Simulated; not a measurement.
# Be2C (Fm-3m): the host for defect calculations, part 2 of 2

Aim: the runs on the perfect crystal Be2C (Fm-3m) that a defect calculation needs first.

Plane-wave PAW DFT, LDA; relaxation of the host's cell and atoms; PAW set soft_1 (the session's first sound run).

So far. Step 3 (Dielectric tensors of the host): The electronic dielectric tensor is isotropic, 6.91. The static dielectric tensor is isotropic, 13.69.

## Step 5: Self-consistent run

This step: plane-wave PAW DFT, LDA; single point of the defect-free supercell, a test of its k-points; PAW set soft_1.

System of this step: Be2C (Fm-3m). The structure is cubic, space group Fm-3m (No. 225). Conventional cell: a = 4.268 Å, b = 4.268 Å, c = 4.268 Å, α = 90.00°, β = 90.00°, γ = 90.00°. Nearest to Be lie 4 C at 1.85 Å. Nearest to C lie 8 Be at 1.85 Å. Farther neighbours are not listed.

Contents of pristine.sampling/input.yaml:

```yaml
crystal:
  lattice:
    - [0.0, 4.26772068, 4.26772068]
    - [4.26772068, 0.0, 4.26772068]
    - [6.40158102, 6.40158102, 0.0]
  atoms:
    - { symbol: Be, position: [0.375, 0.375, 0.25] }
    - { symbol: Be, position: [0.125, 0.125, 0.0833333333] }
    - { symbol: C, position: [0.0, 0.0, 0.0] }
    - { symbol: Be, position: [0.375, 0.375, 0.5833333333] }
    - { symbol: Be, position: [0.125, 0.125, 0.4166666667] }
    - { symbol: C, position: [0.0, 0.0, 0.3333333333] }
    - { symbol: Be, position: [0.375, 0.375, 0.9166666667] }
    - { symbol: Be, position: [0.125, 0.125, 0.75] }
    - { symbol: C, position: [0.0, 0.0, 0.6666666667] }
    - { symbol: Be, position: [0.375, 0.875, 0.25] }
    - { symbol: Be, position: [0.125, 0.625, 0.0833333333] }
    - { symbol: C, position: [0.0, 0.5, 0.0] }
    - { symbol: Be, position: [0.375, 0.875, 0.5833333333] }
    - { symbol: Be, position: [0.125, 0.625, 0.4166666667] }
    - { symbol: C, position: [0.0, 0.5, 0.3333333333] }
    - { symbol: Be, position: [0.375, 0.875, 0.9166666667] }
    - { symbol: Be, position: [0.125, 0.625, 0.75] }
    - { symbol: C, position: [0.0, 0.5, 0.6666666667] }
    - { symbol: Be, position: [0.875, 0.375, 0.25] }
    - { symbol: Be, position: [0.625, 0.125, 0.0833333333] }
    - { symbol: C, position: [0.5, 0.0, 0.0] }
    - { symbol: Be, position: [0.875, 0.375, 0.5833333333] }
    - { symbol: Be, position: [0.625, 0.125, 0.4166666667] }
    - { symbol: C, position: [0.5, 0.0, 0.3333333333] }
    - { symbol: Be, position: [0.875, 0.375, 0.9166666667] }
    - { symbol: Be, position: [0.625, 0.125, 0.75] }
    - { symbol: C, position: [0.5, 0.0, 0.6666666667] }
    - { symbol: Be, position: [0.875, 0.875, 0.25] }
    - { symbol: Be, position: [0.625, 0.625, 0.0833333333] }
    - { symbol: C, position: [0.5, 0.5, 0.0] }
    - { symbol: Be, position: [0.875, 0.875, 0.5833333333] }
    - { symbol: Be, position: [0.625, 0.625, 0.4166666667] }
    - { symbol: C, position: [0.5, 0.5, 0.3333333333] }
    - { symbol: Be, position: [0.875, 0.875, 0.9166666667] }
    - { symbol: Be, position: [0.625, 0.625, 0.75] }
    - { symbol: C, position: [0.5, 0.5, 0.6666666667] }
basis:
  ecutwfc: 420
  xc_grid: 2
hamiltonian:
  xc: lda
  pseudopotentials: { kind: paw, paw: { folder: soft_1 }, xc_functional: pbe }
kpoints:
  mp_grid: { grid: [1, 1, 1], shift: [0.25, 0.25, 0.25] }
scf:
  occupations: { method: fermi_dirac, width: 0.01 }
  max_iter: 80
```

Run with:

```
$ dft run input.yaml --threads 4 --pin off --max-ram 15073MiB --backend cpu --events-out ev --progress --plain --runs-dir out
```

Numbers of over 12 decimals in the logs are rounded to 6 here.

Output:

```text
[...]
Crystal: 36 atoms, lattice volume = 233.190 Å³
Basis set: ecut = 420 eV, 4543 PW (Γ), exchange–correlation on 90×90×128 points (8 copies of the dense FFT grid, shifted against one another)
Bands: 84, of which v1, the nominal top of the filled ones, is band 48 counted from 1 (47 counted from 0)
Symmetry: 48 space group operations
[...]
k-points: 1
[...]
SCF iter   1: F=—  HF=-5049.967648 eV  |F-HF|=—  |Δ(HF+E_count)|=         —  Δρ=1.02e-1  dr2=3.17e1  ethr=3.10e-3  ⟨swp⟩=7.0  Hψ=488  notcnv=0  defer=3
[...]
SCF iter   5: F=—  HF=-5039.854093 eV  |F-HF|=—  |Δ(HF+E_count)|=   1.51e-4  Δρ=1.91e-4  dr2=5.75e-5  ethr=1.74e-6  ⟨swp⟩=2.0  Hψ=108  notcnv=0  defer=1
automatic band count: iteration 5 solves 55 bands in place of 84: the levels show a gap, and the empty bands left out lie too high to hold charge; the band table lists the bands solved (type scf.n_extra_bands for more)
SCF iter   6: F=—  HF=-5039.854120 eV  |F-HF|=—  |Δ(HF+E_count)|=   2.78e-5  Δρ=1.91e-5  dr2=8.36e-7  ethr=5.99e-8  ⟨swp⟩=2.0  Hψ=103  notcnv=0  defer=1
SCF iter   7: F=-5039.854120 eV  HF=-5039.854120 eV  |F-HF|=1.10e-9  |Δ(HF+E_count)|=   1.65e-7  Δρ=1.70e-6  dr2=5.69e-9  ethr=2.43e-10  ⟨swp⟩=2.0  Hψ=107  notcnv=0
SCF 1 converged in 7 iterations: F = -5039.854120 eV  dr2 = 5.69e-9
[...]
SCF converged after 7 iterations
Free energy (F): -5039.854120 eV
[...]
Internal energy: -5039.854120 eV  (E = F + TS)
E sigma→0 (E₀):  -5039.854120 eV
Fermi energy:    10.741040 eV
[...]
```

The job ended after 0.61 s (4 threads of Arm Neoverse V2, shared host; peak memory 0.39 GiB).

Numbers from this step:

- energy over dense mesh: 0.1247 eV/atom

## Step 6: Defect free supercell relaxed from its symmetric sites

This cell, the one that will hold the defects, is built from the relaxed host. Its coarser k-points can move the atoms a little, so it is relaxed from the symmetric sites, as the reference for the test of stability.

This step: plane-wave PAW DFT, LDA; relaxation of the defect-free supercell from its symmetric sites; PAW set soft_1.

pristine.symmetric/input.yaml, as its differences from pristine.sampling/input.yaml of step 5:

```diff
@@ -49,3 +49,3 @@
 kpoints:
-  mp_grid: { grid: [1, 1, 1], shift: [0.25, 0.25, 0.25] }
+  mp_grid: { grid: [2, 2, 2], shift: [0.5, 0.5, 0.5] }
 scf:
@@ -53 +53,12 @@
   max_iter: 80
+output:
+  forces: true
+relax:
+  f_tol: 0.01
+  max_steps: 60
+  escape_saddle: false
+checkpoint:
+  write: "../pristine.symmetric.run"
+  compress: false
+  write_wavefunctions: false
+  write_every: 100000
```

Output:

```text
[...]
Crystal: 36 atoms, lattice volume = 233.190 Å³
Basis set: ecut = 420 eV, 4543 PW (Γ), exchange–correlation on 90×90×128 points (8 copies of the dense FFT grid, shifted against one another)
Bands: 84, of which v1, the nominal top of the filled ones, is band 48 counted from 1 (47 counted from 0)
Symmetry: 48 space group operations
[...]
k-points: 3 of 8
[...]
SCF iter   1: F=—  HF=-5053.632944 eV  |F-HF|=—  |Δ(HF+E_count)|=         —  Δρ=9.74e-2  dr2=2.88e1  ethr=3.10e-3  ⟨swp⟩=7.0  Hψ=1443  notcnv=0  defer=17
[...]
SCF iter   6: F=-5044.511629 eV  HF=-5044.511629 eV  |F-HF|=2.73e-7  |Δ(HF+E_count)|=   7.49e-6  Δρ=1.69e-5  dr2=6.25e-7  ethr=2.60e-9  ⟨swp⟩=4.0  Hψ=671  notcnv=0
SCF 1 converged in 6 iterations: F = -5044.511629 eV  dr2 = 6.25e-7
[...]
relax step   1: F+E_penalty+E_count = -5044.51162893 eV  Δ(F+E_penalty+E_count) = +0.000e0 eV  max|allowed force component| = 8.975e-3 eV/Å  Δτ_max = 0.0000 Å  (6 SCF iters, dr2 threshold 2.50e-6 eV, accepted)
[...]
SCF iter   3: F=-5044.511629 eV  HF=-5044.511629 eV  |F-HF|=1.65e-9  |Δ(HF+E_count)|=   9.61e-9  Δρ=2.19e-6  dr2=8.38e-9  ethr=1.04e-10  ⟨swp⟩=3.0  Hψ=551  notcnv=0
SCF 2 converged in 3 iterations: F = -5044.511629 eV  dr2 = 8.38e-9
relax step   2: F+E_penalty+E_count = -5044.51162909 eV  Δ(F+E_penalty+E_count) = -1.597e-7 eV  max|allowed force component| = 8.973e-3 eV/Å  Δτ_max = 0.0000 Å  (3 SCF iters, accepted)
SCF converged after 3 iterations
Free energy (F): -5044.511629 eV
[...]
Internal energy: -5044.511629 eV  (E = F + TS)
E sigma→0 (E₀):  -5044.511629 eV
Fermi energy:    10.692920 eV
[...]
--- Forces (eV/Å), atoms counted from 1 ---
  atom   1  Be    -0.00897305    -0.00897305    -0.00883869
  atom   2  Be     0.00897305     0.00897305     0.00883869
  atom   3  C      0.00000000    -0.00000000     0.00000000
  atom   4  Be    -0.00897305    -0.00897305    -0.00883869
  atom   5  Be     0.00897305     0.00897305     0.00883869
  atom   6  C      0.00000000    -0.00000000     0.00000000
  atom   7  Be    -0.00897305    -0.00897305    -0.00883869
  atom   8  Be     0.00897305     0.00897305     0.00883869
  atom   9  C     -0.00000000     0.00000000    -0.00000000
  atom  10  Be    -0.00897305    -0.00897305    -0.00883869
  atom  11  Be     0.00897305     0.00897305     0.00883869
  atom  12  C      0.00000000    -0.00000000     0.00000000
  atom  13  Be    -0.00897305    -0.00897305    -0.00883869
  atom  14  Be     0.00897305     0.00897305     0.00883869
  atom  15  C      0.00000000     0.00000000     0.00000000
  atom  16  Be    -0.00897305    -0.00897305    -0.00883869
  atom  17  Be     0.00897305     0.00897305     0.00883869
  atom  18  C     -0.00000000     0.00000000    -0.00000000
  atom  19  Be    -0.00897305    -0.00897305    -0.00883869
  atom  20  Be     0.00897305     0.00897305     0.00883869
  atom  21  C     -0.00000000     0.00000000     0.00000000
  atom  22  Be    -0.00897305    -0.00897305    -0.00883869
  atom  23  Be     0.00897305     0.00897305     0.00883869
  atom  24  C     -0.00000000     0.00000000     0.00000000
  atom  25  Be    -0.00897305    -0.00897305    -0.00883869
  atom  26  Be     0.00897305     0.00897305     0.00883869
  atom  27  C      0.00000000    -0.00000000     0.00000000
  atom  28  Be    -0.00897305    -0.00897305    -0.00883869
  atom  29  Be     0.00897305     0.00897305     0.00883869
  atom  30  C     -0.00000000     0.00000000     0.00000000
  atom  31  Be    -0.00897305    -0.00897305    -0.00883869
  atom  32  Be     0.00897305     0.00897305     0.00883869
  atom  33  C     -0.00000000     0.00000000     0.00000000
  atom  34  Be    -0.00897305    -0.00897305    -0.00883869
  atom  35  Be     0.00897305     0.00897305     0.00883869
  atom  36  C      0.00000000     0.00000000    -0.00000000
  max |Σ_I F_I| component: 4.51e-17 eV/Å
--- Relaxed structure (2 steps of the walk, 2 accepted, 0 SCFs on fresh bases) ---
  F+E_penalty+E_count = -5044.51162909 eV   max|allowed force component| = 8.973e-3 eV/Å
  atoms:
    - { symbol: Be, position: [0.375, 0.375, 0.250000] }
    - { symbol: Be, position: [0.125, 0.125, 0.083333] }
    - { symbol: C, position: [0.0, 0.0, 0.0] }
    - { symbol: Be, position: [0.375, 0.375, 0.583333] }
    - { symbol: Be, position: [0.125, 0.125, 0.416667] }
    - { symbol: C, position: [0.0, 0.0, 0.333333] }
    - { symbol: Be, position: [0.375, 0.375, 0.916667] }
    - { symbol: Be, position: [0.125, 0.125, 0.75] }
    - { symbol: C, position: [0.0, 0.0, 0.666667] }
    - { symbol: Be, position: [0.375, 0.875, 0.25] }
    - { symbol: Be, position: [0.125, 0.625, 0.083333] }
    - { symbol: C, position: [0.0, 0.5, 0.0] }
    - { symbol: Be, position: [0.375, 0.875, 0.583333] }
    - { symbol: Be, position: [0.125000, 0.625, 0.416667] }
    - { symbol: C, position: [0.0, 0.5, 0.333333] }
    - { symbol: Be, position: [0.375000, 0.875000, 0.916667] }
    - { symbol: Be, position: [0.125, 0.625, 0.75] }
    - { symbol: C, position: [0.0, 0.5, 0.666667] }
    - { symbol: Be, position: [0.875, 0.375, 0.25] }
    - { symbol: Be, position: [0.625, 0.125, 0.083333] }
    - { symbol: C, position: [0.5, 0.0, 0.0] }
    - { symbol: Be, position: [0.875, 0.375, 0.583333] }
    - { symbol: Be, position: [0.625, 0.125000, 0.416667] }
    - { symbol: C, position: [0.5, 0.0, 0.333333] }
    - { symbol: Be, position: [0.875000, 0.375000, 0.916667] }
    - { symbol: Be, position: [0.625, 0.125, 0.75] }
    - { symbol: C, position: [0.5, 0.0, 0.666667] }
    - { symbol: Be, position: [0.875, 0.875, 0.25] }
    - { symbol: Be, position: [0.625, 0.625, 0.083333] }
    - { symbol: C, position: [0.5, 0.5, 0.0] }
    - { symbol: Be, position: [0.875, 0.875, 0.583333] }
    - { symbol: Be, position: [0.625, 0.625, 0.416667] }
    - { symbol: C, position: [0.5, 0.5, 0.333333] }
    - { symbol: Be, position: [0.875, 0.875, 0.916667] }
    - { symbol: Be, position: [0.625, 0.625, 0.75] }
    - { symbol: C, position: [0.5, 0.5, 0.666667] }
```

It took 2.3 s on 4 threads; peak memory 0.62 GiB; 6.7 s of CPU time.

No atom moved by 0.005 Å in the relaxation.

## Step 7: Defect free supercell relaxed from displaced atoms

This step: plane-wave PAW DFT, LDA; relaxation of the defect-free supercell from random displacements, a test of the host's stability; PAW set soft_1.

pristine.rattled/input.yaml, as its differences from pristine.symmetric/input.yaml of step 6:

```diff
@@ -57,6 +57,6 @@
   f_tol: 0.01
-  max_steps: 60
-  escape_saddle: false
+  max_steps: 120
+  random_displacement: { amplitude: 0.08, seed: 7177 }
 checkpoint:
-  write: "../pristine.symmetric.run"
+  write: "../pristine.rattled.run"
   compress: false
```

Output:

```text
[...]
Crystal: 36 atoms, lattice volume = 233.190 Å³
Basis set: ecut = 420 eV, 4543 PW (Γ), exchange–correlation on 90×90×128 points (8 copies of the dense FFT grid, shifted against one another)
Bands: 84, of which v1, the nominal top of the filled ones, is band 48 counted from 1 (47 counted from 0)
Symmetry: 1 space group operations
k-points: 4 of 8 (time reversal used)
[...]
SCF iter   1: F=—  HF=-5052.540174 eV  |F-HF|=—  |Δ(HF+E_count)|=         —  Δρ=1.00e-1  dr2=3.07e1  ethr=3.10e-3  ⟨swp⟩=7.0  Hψ=1949  notcnv=0  defer=46
[...]
SCF iter   7: F=-5042.789016 eV  HF=-5042.789016 eV  |F-HF|=1.37e-7  |Δ(HF+E_count)|=   2.31e-7  Δρ=1.39e-5  dr2=3.58e-7  ethr=2.60e-9  ⟨swp⟩=4.0  Hψ=886  notcnv=0
SCF 1 converged in 7 iterations: F = -5042.789016 eV  dr2 = 3.58e-7
[...]
relax step   1: F+E_penalty+E_count = -5042.78901613 eV  Δ(F+E_penalty+E_count) = +0.000e0 eV  max|allowed force component| = 1.792e0 eV/Å  Δτ_max = 0.0000 Å  (7 SCF iters, dr2 threshold 2.50e-6 eV, accepted)
[...]
relax step   2: F+E_penalty+E_count = -5043.88493473 eV  Δ(F+E_penalty+E_count) = -1.096e0 eV  max|allowed force component| = 1.021e0 eV/Å  Δτ_max = 0.0493 Å  (5 SCF iters, dr2 threshold 1.00e-4 eV, accepted)
relax step   3: F+E_penalty+E_count = -5044.51154463 eV  Δ(F+E_penalty+E_count) = -6.266e-1 eV  max|allowed force component| = 1.939e-2 eV/Å  Δτ_max = 0.0661 Å  (5 SCF iters, dr2 threshold 6.51e-5 eV, accepted)
relax step   4: F+E_penalty+E_count = -5044.51154522 eV  Δ(F+E_penalty+E_count) = -5.864e-7 eV  max|allowed force component| = 1.939e-2 eV/Å  Δτ_max = 0.0000 Å  (3 SCF iters, accepted)
relax step   5: F+E_penalty+E_count = -5044.51099709 eV  Δ(F+E_penalty+E_count) = +5.481e-4 eV  max|allowed force component| = 3.406e-2 eV/Å  Δτ_max = 0.0039 Å  (5 SCF iters, rejected (line search))
SCF iter   1: F=—  HF=-5044.511930 eV  |F-HF|=—  |Δ(HF+E_count)|=         —  Δρ=3.16e-4  dr2=2.54e-4  ethr=2.73e-6  ⟨swp⟩=3.0  Hψ=698  notcnv=0  defer=127
[...]
SCF iter   4: F=-5044.511785 eV  HF=-5044.511785 eV  |F-HF|=1.24e-8  |Δ(HF+E_count)|=   5.91e-8  Δρ=3.53e-6  dr2=2.29e-8  ethr=1.04e-10  ⟨swp⟩=4.0  Hψ=871  notcnv=0
SCF 6 converged in 4 iterations: F = -5044.511785 eV  dr2 = 2.29e-8
relax step   6: F+E_penalty+E_count = -5044.51178466 eV  Δ(F+E_penalty+E_count) = -2.394e-4 eV  max|allowed force component| = 4.498e-3 eV/Å  Δτ_max = 0.0019 Å  (4 SCF iters, accepted)
SCF converged after 4 iterations
Free energy (F): -5044.511785 eV
[...]
Internal energy: -5044.511785 eV  (E = F + TS)
E sigma→0 (E₀):  -5044.511785 eV
Fermi energy:    10.691359 eV
[...]
--- Forces (eV/Å), atoms counted from 1 ---
  atom   1  Be    -0.00113350     0.00071492     0.00046556
  atom   2  Be    -0.00139919     0.00117049    -0.00236470
  atom   3  C      0.00110494     0.00290541    -0.00029598
  atom   4  Be     0.00049431    -0.00162392    -0.00015371
  atom   5  Be    -0.00174458     0.00092732    -0.00303017
  atom   6  C     -0.00043470    -0.00081802     0.00387424
  atom   7  Be    -0.00023295     0.00046232    -0.00079270
  atom   8  Be     0.00149950    -0.00100619     0.00029265
  atom   9  C     -0.00443973     0.00163706     0.00404706
  atom  10  Be    -0.00291325    -0.00201756     0.00073598
  atom  11  Be     0.00245502    -0.00077365    -0.00068507
  atom  12  C      0.00144664     0.00318853     0.00188480
  atom  13  Be    -0.00007371     0.00240462    -0.00138482
  atom  14  Be    -0.00064804     0.00017615     0.00178247
  atom  15  C     -0.00121678    -0.00247400     0.00445659
  atom  16  Be    -0.00011117    -0.00043361    -0.00255936
  atom  17  Be    -0.00312162     0.00070613     0.00044775
  atom  18  C      0.00007913     0.00055315     0.00410682
  atom  19  Be    -0.00183127     0.00156464    -0.00145475
  atom  20  Be    -0.00235733    -0.00237095     0.00171520
  atom  21  C      0.00276319     0.00301965    -0.00037329
  atom  22  Be     0.00068213    -0.00129586    -0.00184440
  atom  23  Be    -0.00143283     0.00410110     0.00268537
  atom  24  C      0.00249277    -0.00266394    -0.00208216
  atom  25  Be    -0.00259170     0.00107913     0.00085742
  atom  26  Be     0.00351746    -0.00288340    -0.00347472
  atom  27  C     -0.00100828    -0.00154881    -0.00081680
  atom  28  Be    -0.00037620     0.00319037    -0.00030963
  atom  29  Be     0.00246964    -0.00166205    -0.00212706
  atom  30  C      0.00301669     0.00071736    -0.00254818
  atom  31  Be    -0.00104720    -0.00009002     0.00003508
  atom  32  Be    -0.00043707     0.00015379    -0.00276127
  atom  33  C      0.00449849    -0.00304678     0.00049494
  atom  34  Be     0.00207591    -0.00070922    -0.00047663
  atom  35  Be    -0.00251751     0.00000676     0.00041379
  atom  36  C      0.00248152    -0.00326195     0.00124987
  max |Σ_I F_I| component: 1.02e-5 eV/Å
--- Relaxed structure (6 steps of the walk, 5 accepted, 0 SCFs on fresh bases) ---
  F+E_penalty+E_count = -5044.51178466 eV   max|allowed force component| = 4.498e-3 eV/Å
  atoms:
    - { symbol: Be, position: [0.377640, 0.374223, 0.249509] }
    - { symbol: Be, position: [0.127780, 0.124349, 0.082922] }
    - { symbol: C, position: [0.002714, -0.000756, -0.000451] }
    - { symbol: Be, position: [0.377687, 0.374161, 0.582874] }
    - { symbol: Be, position: [0.127758, 0.124363, 0.416255] }
    - { symbol: C, position: [0.002691, -0.000780, 0.332914] }
    - { symbol: Be, position: [0.377687, 0.374178, 0.916156] }
    - { symbol: Be, position: [0.127804, 0.124275, 0.749615] }
    - { symbol: C, position: [0.002686, -0.000758, 0.666246] }
    - { symbol: Be, position: [0.377626, 0.874158, 0.249563] }
    - { symbol: Be, position: [0.127837, 0.624286, 0.082906] }
    - { symbol: C, position: [0.002706, 0.499238, -0.000452] }
    - { symbol: Be, position: [0.377638, 0.874203, 0.582833] }
    - { symbol: Be, position: [0.127751, 0.624290, 0.416295] }
    - { symbol: C, position: [0.002712, 0.499213, 0.332917] }
    - { symbol: Be, position: [0.377693, 0.874230, 0.916175] }
    - { symbol: Be, position: [0.127737, 0.624319, 0.749614] }
    - { symbol: C, position: [0.002692, 0.499219, 0.666247] }
    - { symbol: Be, position: [0.877631, 0.374213, 0.249521] }
    - { symbol: Be, position: [0.627750, 0.124281, 0.082966] }
    - { symbol: C, position: [0.502726, -0.000758, -0.000456] }
    - { symbol: Be, position: [0.877692, 0.374185, 0.582865] }
    - { symbol: Be, position: [0.627706, 0.124328, 0.416270] }
    - { symbol: C, position: [0.502741, -0.000770, 0.332887] }
    - { symbol: Be, position: [0.877603, 0.374188, 0.916193] }
    - { symbol: Be, position: [0.627897, 0.124283, 0.749570] }
    - { symbol: C, position: [0.502722, -0.000753, 0.666232] }
    - { symbol: Be, position: [0.877661, 0.874216, 0.249487] }
    - { symbol: Be, position: [0.627830, 0.624302, 0.082915] }
    - { symbol: C, position: [0.502734, 0.499247, -0.000460] }
    - { symbol: Be, position: [0.877639, 0.874190, 0.582849] }
    - { symbol: Be, position: [0.627817, 0.624313, 0.416266] }
    - { symbol: C, position: [0.502750, 0.499202, 0.332893] }
    - { symbol: Be, position: [0.877687, 0.874167, 0.916185] }
    - { symbol: Be, position: [0.627736, 0.624340, 0.749613] }
    - { symbol: C, position: [0.502744, 0.499217, 0.666229] }
```

Elapsed: 9.2 s, on 4 threads; peak memory 0.62 GiB.

The steps of the relaxation:

| step | energy less that of the first step (eV) | largest force component (eV/Å) |
| --- | --- | --- |
| 1 | 0.0000 | 1.7919 |
| 2 | -1.0959 | 1.0209 |
| 3 | -1.7225 | 0.0194 |
| 4 | -1.7225 | 0.0194 |
| 5 | -1.7220 | 0.0341 |
| 6 | -1.7228 | 0.0045 |

Relaxation step 5 was tried and not accepted.

The relaxation ends 48 meV an atom lower than the displaced start, with a largest force component of 0.0045 eV/Å.

## Step 8: Outcome

```yaml
primitive_cell_vectors_lengths: 3.018, 3.018, 3.018 Å
electronic_dielectric_constant: 6.91
static_dielectric_constant: 13.69
gap_on_the_k_mesh_of_the_response_run_pbesol: 1.09 eV
supercell_relaxed_in_its_symmetry_less_the_displaced_and_relaxed_one: 0.000 eV
energy_an_atom_at_one_point_at_less_that_on_the_dense_mesh: 0.125 eV
```

**Reading.** Step 7: The energy fell by 1.723 eV from the randomly displaced start; the atoms end within 0.005 Å of the sites as typed, once the mean shift is taken out. The displaced cell ends within 0.01 eV of the symmetric one relaxed in its symmetry, so no lower structure shows in this supercell. The k-mesh can miss the band edges, so this gap is an upper bound at this level. All at zero temperature.

[Logs are printed without paths, hosts, clocks, repeated set-up lines and the standing remarks that a program may print on its own settings, such as how far it seeks lower states.]

[Hosts, paths, dates, database ids (printed as entryN), source tags and the programs' standing remarks are cut or masked in the printed files.]

[Runs of the host that timed out are not shown.]

[For some hosts the program warned that the k-mesh of the response run may be too coarse for force constants and the static dielectric constant; such warnings are not always shown.]
